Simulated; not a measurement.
# The vacancy V_O in HfO2 (P2_1/c) at charge +1, part 2 of 2

Aim: the structure, spin and electronic states of V_O in HfO2 (P2_1/c) with charge +1. The model is a cell of 96 host atoms with 1 O taken out.

Plane-wave PAW DFT, PBEsol and HSE06 form with 0.3 exact exchange; relaxation and single points of a defect supercell at fixed charge in a uniform background.

So far: Starting point; Geometry, PBEsol.

## 3. Single point, HSE06 form with 0.3 exact exchange

Level of this step: plane-wave PAW DFT, HSE06 form with 0.3 exact exchange; single point of a supercell at fixed charge in a uniform background; PAW set soft_1.

Exact exchange opens the gap and lessens the self-interaction that spreads bound carriers; this run is a single point, since a relaxation would cost many times more. This run also reports how far each state near the gap is spread, and the spin density at the nuclei.

File qp1_M1.a30/input.yaml:

```yaml
crystal:
  checkpoint: "../qp1_M1.relax.run"
  host: checkpoint
total_charge: 1
basis:
  ecutwfc: 420
  xc_grid: 2
hamiltonian:
  xc: { preset: hse06, exx: 0.3 }
  pseudopotentials: { kind: paw, paw: { folder: soft_1 } }
kpoints:
  mp_grid: { grid: [1, 1, 1], shift: [0.25, 0.25, 0.25] }
magnetization:
  spin_polarized: true
  initial_magnetization: 1
  spin_locking: { lock_magnetization: hard }
scf:
  occupations: { method: fixed }
  max_iter: 60
output:
  forces: true
  charged_corrections:
    epsilon: [[5.04, 0.0, 0.14], [0.0, 5.07, 0.0], [0.14, 0.0, 4.75]]
    static_epsilon: [[20.65, 0.0, 1.35], [0.0, 18.84, 0.0], [1.35, 0.0, 15.26]]
    defect_position: [0.535647, 0.581267, 0.420391]
  eigenvalues: true
  eigenstates: { localisation: true }
  efg: {}
checkpoint:
  read: "../qp1_M1.relax.run"
  write: "../qp1_M1.a30.run"
  compress: false
  write_wavefunctions: false
  write_every: 100000
```

Launch:

```bash
dft run input.yaml --threads 32 --pin off --max-ram 84787MiB --backend cuda --events-out ev --progress --plain --runs-dir out --max-vram 78GiB
```

Numbers of over 12 decimals in the logs are rounded to 6 here.

The log of the run:

```text
[...]
Warning: kpoints.mp_grid.shift: disabling space-group detection — at a shift other than 0 and half a step a hybrid functional's run that is held to the crystal's symmetry can end above its lowest state, and by default nothing tells of it, so the full k-mesh [...]
Warning: checkpoint.read: hamiltonian.xc differs: saved pbesol, current {"exchange":"pbe","correlation":"pbe","exx":{"coeff":0.3,"omega":0.207870}}; the SCF iterates under this deck's functional from the saved state
crystal.checkpoint: the structure is that of <dir>, a `relax` run, at its step 6: its result, under pbesol at a charge of 1 e; 95 atoms read, 0 with a starting moment; [...]
exact exchange: scf.exx.singularity resolves to wigner_seitz, which cuts the screened interaction at the faces of the exchange supercell's Wigner-Seitz cell, so that each pair interacts once, at the shortest of its separations (the periodic images that this [...]
Hf: output.efg is read without spin–orbit coupling, which moves field gradients at and beside such atoms by some per cent and up to a factor of two; PAW files take it under magnetization.noncollinear and magnetization.spin_orbit
[...]
davidson cushion auto → on  (no smearing: the cushion is to keep the highest requested band from converging to the state above it; pin scf.eigensolver.cushion to override)
[...]
Crystal: 95 atoms, lattice volume = 1096.995 Å³
Basis set: ecut = 420 eV, 21487 PW (Γ), exchange–correlation on 144×144×144 points (8 copies of the dense FFT grid, shifted against one another)
Bands: 726, of which v1, the nominal top of the filled ones, is band 605 counted from 1 (604 counted from 0)
Symmetry: 1 space group operations
k-points: 1
[...]
Starting moments: Σ|m| = 1 μB on 95 of 95 sites; this step starts from the density that it was given
[...]
iter 1 solved again at ethr=2.72e-4 eV; its pass at ethr=1.00e-1 eV (dr2=3.29e0 eV) is discarded
[...]
hybrid outer 1: dexx = +1.046e0 eV, tail = 3.08e-2 eV
[...]
hybrid outer 2: dexx = +1.926e-4 eV, tail = 5.69e-6 eV, Δε = 1.03e-2 eV (about 3.27e-4 eV left of the loop's levels), ΔF = 6.64e-3 eV/Å (tail 2.73e-3)
[...]
SCF iter   5: F=—  HF=-539052.290663 eV  |Δ(HF+E_count)|=   4.19e-9  Δρ=2.27e-7 (↑2.27e-7 ↓2.14e-7)  dr2=2.39e-9  dr2_m=5.15e-12  M=1.000 μB ∫|m|=1.047 μB sched 1.17e-12)  Hψ=3338
SCF iter   6: F=-539052.290663 eV  HF=-539052.290663 eV  |Δ(HF+E_count)|=  3.49e-10  Δρ=9.80e-8 (↑9.80e-8 ↓9.31e-8)  dr2=2.93e-10  dr2_m=2.03e-12  M=1.000 μB ∫|m|=1.047 μB sched 1.00e-12)  Hψ=3368
SCF 4 converged in 6 iterations: F = -539052.290663 eV  dr2 = 2.93e-10
[...]
this state was not tested for a lower state beside it, because the functional holds exact exchange (a hybrid, or Hartree-Fock), whose exchange loop this test does not read (fock_operator); [...]
hybrid SCF converged: 3 outer / 19 inner (+6 warm-up), last move |dexx| = 1.78e-7 eV, tail = 1.49e-8 eV
Magnetization: 1.0000 μB (605.0000 up, 604.0000 down)
Absolute magnetization: 1.0467 μB (∫|ρ↑−ρ↓|, with the PAW one-centre terms)
[...]
Per-site moments (μB) at R_I (Å): [(0.000175638, 0.835156), (0.047340, 0.835879), (0.000300011, 0.838819), [... 6 left out ...]
Free energy (F): -539052.290663 eV
Frozen-core exchange: fock
[...]
Internal energy: -539052.290663 eV  (E = F + TS)
E sigma→0 (E₀):  -539052.290663 eV
Fermi energy:    14.860984 (↑ 14.860984, ↓ 11.680959) eV
[...]
--- Forces (eV/Å), atoms counted from 1 ---
  atom   1  Hf    -0.16662416     0.06085216    -0.08789864
  atom   2  Hf     0.19951580     0.06521839     0.08059002
  [... 4 atoms left out ...]
  [... 89 more lines of this table ...]
  max |Σ_I F_I| component: 3.28e-5 eV/Å
--- PAW observables at the nuclei: V_zz in 10²¹ V/m², potentials from the cell's mean, atoms counted from 1 ---
  [... 2 lines on atoms farther from the defect left out ...]
  atom   2  Hf V_zz =   +32.671096   η = 0.4152   by run symmetry: not_imposed
            electrostatic potential = -14185.807323 V   contact ρ = 8652330.503296 e/Å³   contact ρ_s (e/Å³): all electrons +4.946362, valence +4.859730
  [...]
F Makov-Payne    = n/a  (the rows are of the electrons' constant alone; dft place-levels tells what screens the charge)
[...]
--- Band table (eV) ---
[...]
```

Run time: 59 s. Hardware: 1 × NVIDIA GB200 with 32 threads of Arm Neoverse V2, shared host; peak memory 4.8 GiB; 7.1 min of CPU time.

Under HSE06 form with 0.3 exact exchange at one point at (¼, ¼, ¼) the largest force component on this structure is 0.20 eV/Å, so it isn't at rest in these settings.

From eigenstates.tsv, first k-point; energies on the run's zero. The participation number counts the atoms that a state is spread over, of 95; bands count from 0.

```csv
spin,band,energy (eV),occupation,participation,largest share on,share
down,598,11.278,1.00,41.8,O10,0.06
down,599,11.315,1.00,38.6,O57,0.07
down,600,11.382,1.00,60.6,O69,0.03
down,601,11.437,1.00,33.2,O33,0.05
down,602,11.589,1.00,17.6,O47,0.10
down,603,11.681,1.00,20.1,O24,0.06
down,604,17.176,0.00,9.0,Hf2,0.20
down,605,18.017,0.00,54.3,Hf2,0.05
down,606,18.081,0.00,60.2,Hf84,0.03
down,607,18.179,0.00,52.9,Hf73,0.07
down,608,18.307,0.00,48.1,Hf73,0.07
up,599,11.312,1.00,38.3,O57,0.07
up,600,11.378,1.00,60.1,O69,0.03
up,601,11.434,1.00,32.6,O33,0.05
up,602,11.581,1.00,17.4,O47,0.10
up,603,11.680,1.00,20.0,O24,0.06
up,604,14.861,1.00,8.2,Hf2,0.22
up,605,17.974,0.00,42.8,Hf73,0.07
up,606,18.069,0.00,61.5,Hf84,0.03
up,607,18.118,0.00,39.5,Hf73,0.10
up,608,18.242,0.00,50.7,Hf2,0.06
up,609,18.372,0.00,59.2,Hf2,0.04
```

Under HSE06 form with 0.3 exact exchange at one point at (¼, ¼, ¼), the highest filled state is spin up, spread over 8 of 95 atoms, and the lowest empty one, 2.32 eV above it, is spin down, spread over 9 of 95 atoms.

The largest moments in the atoms' spheres: Hf2 0.05, Hf87 0.04, Hf73 0.03, O90 0.02, O81 0.01, O22 0.01 μB.

Isotropic hyperfine couplings from the contact spin densities (Fermi contact term with core polarisation, no dipolar part), the largest:

```csv
atom,isotope,distance from the centre (Å),contact spin density (e/Å³),A (MHz)
Hf2,177Hf,2.15,4.95,133.0
Hf73,177Hf,2.14,3.88,104.3
Hf87,177Hf,2.21,2.06,55.3
O80,17O,4.22,0.154,-13.9
O90,17O,2.36,0.145,-13.0
Hf15,177Hf,4.52,0.426,11.5
Hf86,177Hf,4.23,0.373,10.0
O81,17O,2.65,0.106,-9.5
O92,17O,2.74,0.0948,-8.5
O68,17O,4.17,0.0690,-6.2
```

## 4. A series in exact-exchange fraction

qp1_M1.a0/input.yaml, as its differences from qp1_M1.a30/input.yaml of step 3:

```diff
@@ -8,4 +8,4 @@
 hamiltonian:
-  xc: { preset: hse06, exx: 0.3 }
-  pseudopotentials: { kind: paw, paw: { folder: soft_1 } }
+  xc: pbesol
+  pseudopotentials: { kind: paw, paw: { folder: soft_1 }, xc_functional: pbe }
 kpoints:
@@ -30,3 +30,3 @@
   read: "../qp1_M1.relax.run"
-  write: "../qp1_M1.a30.run"
+  write: "../qp1_M1.a0.run"
   compress: false
```

Single points on the same structure, on 1 × NVIDIA GB200 with 32 threads of Arm Neoverse V2, shared host:

```csv
setting,threads,largest force (eV/Å),SCF cycles,time,peak memory (GiB)
pbesol,32,0.004,2,6.2 s,2.5
hse06 0.1,32,0.200,20,39 s,4.8
hse06 0.2,32,0.200,21,47 s,4.9
hse06 0.25,32,0.200,23,50 s,4.6
```

## 5. Outcome

```
charge                                                                 : +1
total moment                                                           : 1.00 μB, locked in the input
energy gained in the first finished relaxation of this state as set up : 2.02 eV, from the randomly displaced start
largest displacement from the ideal sites (PBEsol)                     : 0.17 Å
atoms nearest to the centre (PBEsol)                                   : Hf 2.14, Hf 2.15, Hf 2.21, O 2.36, O 2.50, O 2.65 Å
highest filled state at the first k-point                              : spin up, spread over 8 of 95 atoms
lowest empty state at the first k-point                                : 2.32 eV above it, spin down, spread over 9 of 95 atoms
largest moment in an atom's sphere                                     : 0.05 μB on Hf2, 2.1 Å from the centre
```

**Reading.** At charge +1 the cell relaxes by 2.02 eV from its start (a figure that depends in part on that start) in its first finished relaxation; after the last one (PBEsol) atoms stand up to 0.17 Å from the ideal sites; at the first k-point the highest filled state is spread over 8 of 95 atoms and the lowest empty one lies 2.32 eV above it. The energy fell by 2.021 eV from the randomly displaced start; against the sites as typed, O90 ends farthest off, by 0.17 Å. Limits: one k-point off the zone centre stands for the whole zone; spin–orbit coupling, which can matter with heavy atoms, is left out; the structures are those of PBEsol; force components of up to 0.20 eV/Å remain in a run at the final settings.

[Logs are printed without paths, hosts, clocks, repeated set-up lines and the standing remarks that a program may print on its own settings, such as how far it seeks lower states.]

[Hosts, paths, dates, database ids (printed as entryN), source tags and the programs' standing remarks are cut or masked in the printed files.]

[A defect's name tells the site on which it was built; relaxed atoms can leave that site.]

[For some hosts the program warned that the k-mesh of the response run may be too coarse for force constants and the static dielectric constant; such warnings are not shown here.]
